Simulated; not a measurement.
# The unslipped end of a generalised stacking fault on (110) of BePd (80 atoms): cheaper and dearer calculations compared, part 2 of 3

One fixed geometry of the unslipped end of a generalised stacking fault on (110) of BePd (80 atoms) is solved on a ladder of settings. A setting counts as converged where the r.m.s. difference of forces stays under 1 % of the r.m.s. force.

Kohn-Sham DFT, PBE, PAW (set soft_2), plane waves.

The cell: 40 Be and 40 Pd. The cell is under 6 Å thick along one periodic direction. The host structure and its lattice constant were typed by rule, without a check against the phase diagram.

So far. Step 3 (Support functions low): Forces differ from the reference by 0.52 meV/Å r.m.s., 0.68 % of their size, within a tolerance of 1 %; the energy by -1.6 meV/atom and the pressure by +0.024 GPa. Step 4 (Cutoff 300 eV): Forces differ from the reference by 2.0 meV/Å r.m.s., 2.6 % of their size, over a tolerance of 1 %; the energy by +101 meV/atom. The setting is coarser than the default on purpose.

## Step 5: Γ point alone

Γ alone is the cheapest sampling; it is sound only if the cell is large enough.

input.yaml

```yaml
crystal:
  lattice:
    - [5.626, 0.0, 0.0]
    - [0.0, 7.95637, 0.0]
    - [0.0, 0.0, 19.89091]
  atoms:
    [... the 80 atom lines of step 2 ...]
kpoints:
  mp_grid: { grid: [1, 1, 1] }
hamiltonian:
  xc: pbe
scf:
  occupations: { method: methfessel_paxton, width: 0.15 }
output:
  forces: true
  stress: true
  populations: true
  dos:
    method: { smearing: { sigma: 0.08 } }
    de: 0.1
    projected: { site_lists: { Be: [Be], Pd: [Pd] } }
  eigenvalues: true
```

Run with:

```bash
dft run input.yaml --threads 4 --pin off --max-ram 8192MiB --backend cpu --events-out ev --progress --plain --runs-dir out
```

Numbers of over 12 decimals in the logs are rounded to 6 here.

What it wrote:

```text
[...]
Crystal: 80 atoms, lattice volume = 890.368 Å³
Basis set: ecut = 420 eV, 17423 PW (Γ), exchange–correlation on 80×108×270 points (8 copies of the dense FFT grid, shifted against one another)
Bands: 480, of which v1, the nominal top of the filled ones, is band 400 counted from 1 (399 counted from 0)
Symmetry: 1 space group operations
[...]
k-points: 1
[...]
SCF iter   1: F=—  HF=-282648.525016 eV  |F-HF|=—  |Δ(HF+E_count)|=         —  Δρ=2.14e-2  dr2=3.10e0  ethr=1.77e-3  ⟨swp⟩=5.0  Hψ=1701  notcnv=0  defer=7
[...]
SCF iter   8: F=-282647.775930 eV  HF=-282647.775930 eV  |F-HF|=4.87e-8  |Δ(HF+E_count)|=   7.24e-8  S|Δr|=    0.00e0  Δρ=2.49e-6  dr2=5.76e-8  ethr=1.25e-11  ⟨swp⟩=10.0  Hψ=2189  notcnv=0
SCF 1 converged in 8 iterations: F = -282647.775930 eV  dr2 = 5.76e-8
[...]
SCF converged after 8 iterations
[...]
Free energy (F): -282647.775930 eV
[...]
Internal energy: -282647.759679 eV  (E = F + TS)
E sigma→0 (E₀):  -282647.771867 eV
Entropy (-TS):   -0.016251 eV (-0.203 meV/atom)
Fermi energy:    16.725890 eV
Step filling:    the computed levels leave a gap of 0.0682 eV = 0.5 smearing widths at the electron count; against every level under it full and every level over it empty, smearing changes F+E_penalty+E_count by -2.371 meV and its σ→0 estimate by +1.692 meV
[...]
--- Forces (eV/Å), atoms counted from 1 ---
  atom   1  Be    -0.08316217    -0.03122110     0.02354689
  atom   2  Pd    -0.06404157     0.05640705     0.16334916
  atom   3  Be     0.03192305     0.09140690    -0.13540162
  atom   4  Pd     0.00437190    -0.03375792     0.00173812
  atom   5  Be     0.08138114    -0.13901593     0.00740775
  atom   6  Pd     0.01047766    -0.26740206     0.07265670
  atom   7  Be    -0.04839855    -0.02275717    -0.01735782
  atom   8  Pd    -0.04582148    -0.18142483    -0.04870347
  atom   9  Be     0.12019342     0.05086990     0.04643020
  atom  10  Pd     0.08338502    -0.01535576    -0.11066099
  atom  11  Be     0.02835582     0.11534201    -0.07738369
  atom  12  Pd    -0.02248679    -0.07372503    -0.06839845
  atom  13  Be     0.00532903     0.00461193     0.05803223
  atom  14  Pd     0.02577268    -0.01038495    -0.01266939
[...]
atom  79  Be    -0.13503510    -0.07715746     0.06033715
  atom  80  Pd     0.14478913     0.08568584     0.07414001
  max |Σ_I F_I| component: 8.82e-6 eV/Å
--- Stress (GPa, compression-positive) ---
       16.051178       0.005672      -0.000836
        0.005672       0.195319       0.002999
       -0.000836       0.002999       1.591967
  P = ⅓ Tr σ = 5.9462 GPa (59.462 kbar)
--- Band table (eV) ---
[...]
--- Löwdin populations: 80 sites ---
  site symbol       q [e]
     0     Be      1.2844
     1     Pd     17.5658
     2     Be      1.2845
[...]
79     Pd     17.5652
  spilling = 0.057479 (of n_electrons = 800.000000)
```

Run time: 9 s. Hardware: 4 threads of Intel Xeon Platinum 8488C (Sapphire Rapids), shared host; peak memory 1.5 GiB.

Forces differ from the reference by 29 meV/Å r.m.s., 39 % of their size, far over a tolerance of 1 %; the energy by +286 meV/atom and the pressure by +3.0 GPa. The setting is coarser than the default on purpose.

## Step 6: Cutoff 600 eV

The basis is enlarged, to see how much basis error the reference still holds. It goes from 420 to 600 eV.

input.yaml, the sections that differ from step 5:

```yaml
kpoints:
  mp_grid: { grid: [4, 3, 1] }
output:
  forces: true
  stress: true
  populations: true
  dos:
    method: { smearing: { sigma: 0.1 } }
    de: 0.1
    projected: { site_lists: { Be: [Be], Pd: [Pd] } }
  eigenvalues: true
basis:
  ecutwfc: "600 eV"
# crystal, hamiltonian, scf: as in step 5
```

What it wrote:

```text
[...]
Crystal: 80 atoms, lattice volume = 890.368 Å³
Basis set: ecut = 600 eV, 29747 PW (Γ), exchange–correlation on 90×128×320 points (8 copies of the dense FFT grid, shifted against one another)
Bands: 480, of which v1, the nominal top of the filled ones, is band 400 counted from 1 (399 counted from 0)
Symmetry: 1 space group operations
[...]
k-points: 7 of 12 (time reversal used)
[...]
SCF iter   1: F=—  HF=-282670.803080 eV  |F-HF|=—  |Δ(HF+E_count)|=         —  Δρ=3.53e-3  dr2=6.73e-2  ethr=1.77e-3  ⟨swp⟩=4.9  Hψ=11926  notcnv=0  defer=124
[...]
SCF iter   5: F=—  HF=-282670.795965 eV  |F-HF|=—  |Δ(HF+E_count)|=   8.99e-4  S|Δr|=    0.00e0  Δρ=1.46e-5  dr2=1.78e-6  ethr=4.56e-9  ⟨swp⟩=2.0  Hψ=4469  notcnv=0  defer=123
SCF iter   6: F=-282670.795965 eV  HF=-282670.795965 eV  |F-HF|=4.56e-8  |Δ(HF+E_count)|=   5.27e-8  S|Δr|=    0.00e0  Δρ=3.07e-6  dr2=7.93e-8  ethr=1.25e-11  ⟨swp⟩=10.9  Hψ=18026  notcnv=0
SCF 1 converged in 6 iterations: F = -282670.795965 eV  dr2 = 7.93e-8
[...]
SCF converged after 6 iterations
[...]
Free energy (F): -282670.795965 eV
[...]
Internal energy: -282670.734192 eV  (E = F + TS)
E sigma→0 (E₀):  -282670.780521 eV
Entropy (-TS):   -0.061772 eV (-0.772 meV/atom)
Fermi energy:    16.937969 eV
[...]
Σ components = -282670.795965   (vs F -282670.795965, Δ=0.00e0)
--- Forces (eV/Å), atoms counted from 1 ---
  atom   1  Be    -0.07911634    -0.04540169     0.01681500
  atom   2  Pd    -0.06037121     0.02771024     0.18316601
  atom   3  Be     0.02505101     0.10918512    -0.10633455
  atom   4  Pd     0.02234591     0.00111454    -0.05227305
[...]
atom  80  Pd     0.14810304     0.12200635     0.14104744
  max |Σ_I F_I| component: 2.63e-5 eV/Å
--- Stress (GPa, compression-positive) ---
        5.053758       0.005000      -0.002039
        0.005000       2.112376       0.002941
       -0.002039       0.002940       1.683081
  P = ⅓ Tr σ = 2.9497 GPa (29.497 kbar)
--- Band table (eV; the first three rows and the last of 7) ---
[...]
--- Löwdin populations: 80 sites ---
  site symbol       q [e]
     0     Be      1.3905
     1     Pd     17.6043
     2     Be      1.3917
[...]
79     Pd     17.6036
  spilling = 0.050239 (of n_electrons = 800.000000)
```

It took 3 min on 4 threads; peak memory 5.6 GiB.

Forces differ from the reference by 0.083 meV/Å r.m.s., 0.11 % of their size, well within a tolerance of 1 %; the energy by -1.4 meV/atom. It took 3 min and 6 cycles; the reference's time can't be set against it, since the two runs asked for unlike analyses.

## Step 7: Support functions medium

The level medium is asked for. Here it resolves to the same grid and radius as in the run with support functions low, so the basis is not new.

This step: Kohn-Sham DFT, PBE, PAW (set soft_2), localised support functions (medium).

input.yaml, the sections that differ from step 6:

```yaml
scf:
  occupations: { method: methfessel_paxton, width: 0.15 }
  eigensolver: { kind: { support_functions: { accuracy: medium } } }
  mixing: { beta: 0.4 }
  max_iter: 150
output:
  forces: true
  stress: true
# crystal, kpoints, hamiltonian: as in step 6
# basis: removed
```

What it wrote:

```text
[...]
Crystal: 80 atoms, lattice volume = 890.368 Å³
Basis set: ecut = 420 eV, 17423 PW (Γ), exchange–correlation on 80×120×270 points (8 copies of the dense FFT grid, shifted against one another)
Bands: 480, of which v1, the nominal top of the filled ones, is band 400 counted from 1 (399 counted from 0)
Symmetry: 1 space group operations
k-points: 7 of 12 (time reversal used)
[...]
Eigensolver: Support functions (medium, 30×48×96 points, laid for a spacing of at most 0.220337 Å, radius 3.505218 Å, 1 species' potentials softened for the grid, 2 wholly corrected for its errors in the mean over positions, 2 with the egg-box correction, energy correction by stochastic trace)
[...]
SCF iter   1: F=—  HF=-282760.032140 eV  |F-HF|=—  |Δ(HF+E_count)|=         —  Δρ=2.21e-1  dr2=5.75e2  ethr=1.00e-1
[...]
SCF iter  13: F=—  HF=-282670.682545 eV  |F-HF|=—  |Δ(HF+E_count)|=   1.12e-2  S|Δr|=    0.00e0  Δρ=5.91e-6  dr2=2.72e-7  ethr=7.16e-11  κ⁻¹=4.9e-7(r=7)
SCF iter  14: F=-282670.691934 eV  HF=-282670.691934 eV  |F-HF|=2.51e-8  |Δ(HF+E_count)|=   9.39e-3  S|Δr|=    0.00e0  Δρ=3.77e-6  dr2=9.68e-8  ethr=3.40e-11
SCF 1 converged in 14 iterations: F = -282670.810639 eV  dr2 = 9.68e-8
[...]
SCF converged after 14 iterations
[...]
Free energy (F): -282670.810639 eV
[...]
Internal energy: -282670.749280 eV  (E = F + TS)
E sigma→0 (E₀):  -282670.795300 eV
Entropy (-TS):   -0.061359 eV (-0.767 meV/atom)
Fermi energy:    16.938903 eV
[...]
Σ components = -282670.810639   (vs F -282670.810639, Δ=0.00e0)
--- Forces (eV/Å), atoms counted from 1 ---
  atom   1  Be    -0.07953014    -0.04582081     0.01687513
  atom   2  Pd    -0.06064211     0.02657706     0.18247394
  atom   3  Be     0.02473087     0.10881519    -0.10657358
  atom   4  Pd     0.02413978    -0.00033897    -0.05115085
[...]
atom  80  Pd     0.14919635     0.12180817     0.14059610
  max |Σ_I F_I| component: 1.74e-2 eV/Å
--- Stress (GPa, compression-positive) ---
        5.103505       0.004787      -0.002558
        0.004787       2.158432       0.001868
       -0.002558       0.001868       1.716498
  P = ⅓ Tr σ = 2.9928 GPa (29.928 kbar)
--- Band table (eV; the first three rows and the last of 7) ---
[...]
```

Wall time 2.5 min (4 threads); peak memory 2.9 GiB; 9.5 min of CPU time.

Keys that differ from the reference: support_functions.accuracy = "medium", scf.max_iter = 150 and scf.mixing.beta = 0.4.

Forces differ from the reference by 0.52 meV/Å r.m.s., 0.68 % of their size, within a tolerance of 1 %; the energy by -1.6 meV/atom and the pressure by +0.024 GPa.

## Step 8: Cost against change

Each row is set against the plane-wave reference (Kohn-Sham DFT, PBE, PAW (set soft_2), plane waves; r.m.s. force component 0.0761 eV/Å). Energies are set beside the reference only for runs with its functional, potentials and electron count. The program adds a Pulay correction for the finite basis to its stress, so pressure follows the cutoff otherwise than in a code without one. Times are for 4 threads of Intel Xeon Platinum 8488C (Sapphire Rapids), shared host. The reference's time includes the DOS and grids, which some other runs skip.

```
                     run  Δ force, r.m.s. (meV/Å)  share of r.m.s. force (%)  Δ energy (meV/atom)  Δ pressure (GPa)  cycles     time  host memory (GiB)
               reference                        -                          -                    -                 -       7    2 min                4.9
   support functions low                    0.519                      0.683                -1.62            0.0243      14  2.5 min                2.9
           cutoff 300 eV                     2.01                       2.64                  101           -0.0195       7     77 s                5.0
           Γ point alone                     29.3                       38.5                  286              2.98       8      9 s                1.5
           cutoff 600 eV                    0.083                      0.110                -1.43           -0.0188       6    3 min                5.6
support functions medium                    0.519                      0.683                -1.62            0.0243      14  2.5 min                2.9
```

## Step 9: What the reference run shows

The comparisons rest on this run, so its electronic structure is set out here.

Length of the force by element:

```
element  coordination  atoms  mean length of the force (eV/Å)  spread   least   most
     Be           all     40                           0.0835  0.0361  0.0142   0.16
     Pd           all     40                            0.150  0.0635  0.0147  0.284
```

Density of states as counts of states in windows of 1 eV (from the Fermi level), total and the larger projections:

```
from (eV)  to (eV)  total  Pd d  Be s
      -10       -9    2.6   0.0   2.4
       -9       -8    8.0   0.5   6.8
       -8       -7   14.8   3.4   9.5
       -7       -6   57.8  40.5  13.4
       -6       -5   90.8  81.2   3.3
       -5       -4   76.2  69.9   2.1
       -4       -3  106.5  98.1   4.4
       -3       -2   85.9  73.4   6.4
       -2       -1   23.4  13.1   4.4
       -1        0   13.9   3.8   1.2
        0        1   28.0   6.0   1.3
        1        2   20.7   2.5   1.0
        2        3   16.5   1.1   0.4
        3        4    9.3   0.4   0.2
        4        5    7.0   0.2   0.6
```

The stored curve holds about 480 of the 800 electrons; the rest, give or take the few that broadening carries across the Fermi level, lie in deeper levels below its range.

The levels nearest the highest filled one (over half full), pooled over k-points and spins:

```
level less the highest filled one (eV)  occupation
                                -0.028        1.31
                               -0.0252        1.28
                               -0.0215        1.24
                               -0.0194        1.22
                               -0.0138        1.16
                                     0        1.00
                                0.0052       0.943
                                 0.024       0.734
                                0.0242       0.733
                                0.0263       0.709
                                0.0264       0.709
                                0.0556       0.419
```

Valence density in the ca plane at fractional y = 0.000, with atoms of Be and Pd within 0.2 Å of it. It is the smooth field of the valence electrons, not physical close to the nuclei.

Ten even steps from '0' (0 e/Å³) to '9' (13 e/Å³), each cell a mean:
```
00000000000000000000000000000000000000000000
00001210000000012100000000121000000001210000
00004762000000147620000000476200000004762000
00016983000000169830000001698300000016983000
00004762000000147620000001476200000004762000
00001210000000012100000000121000000001210000
00000000000000000000000000000000000000000000
00000000000000000000000000000000000000000000
00000000000000000000000000000000000000000000
00002431000000024310000000243100000002431000
00016973000000159830000001598300000015983000
00016973000000159830000001598300000015983000
00002431000000024310000000243100000002431000
00000000000000000000000000000000000000000000
00000000000000000000000000000000000000000000
```
Columns run along c (16.0 Å, from fractional 0.00 to 0.80 of the cell), rows up along a (5.6 Å). Atoms in or near the plane, at fractional coordinates: Pd at (0.10, 0.25), Be at (0.00, 0.50), Pd at (0.10, 0.75), Be at (0.20, 0.00), Pd at (0.30, 0.25), Be at (0.20, 0.50), Pd at (0.30, 0.75), Be at (0.40, 0.00), Pd at (0.50, 0.25), Be at (0.40, 0.50), Pd at (0.50, 0.75), Be at (0.60, 0.00), Pd at (0.70, 0.25), Be at (0.60, 0.50) and more.

(Continued in part 3 of 3.)

[Logs are printed without paths, hosts, clocks, repeated set-up lines and the standing remarks that a program may print on its own settings, such as how far it seeks lower states.]

[Hosts, paths, dates, database ids (printed as entryN), source tags and the programs' standing remarks are cut or masked in the printed files.]
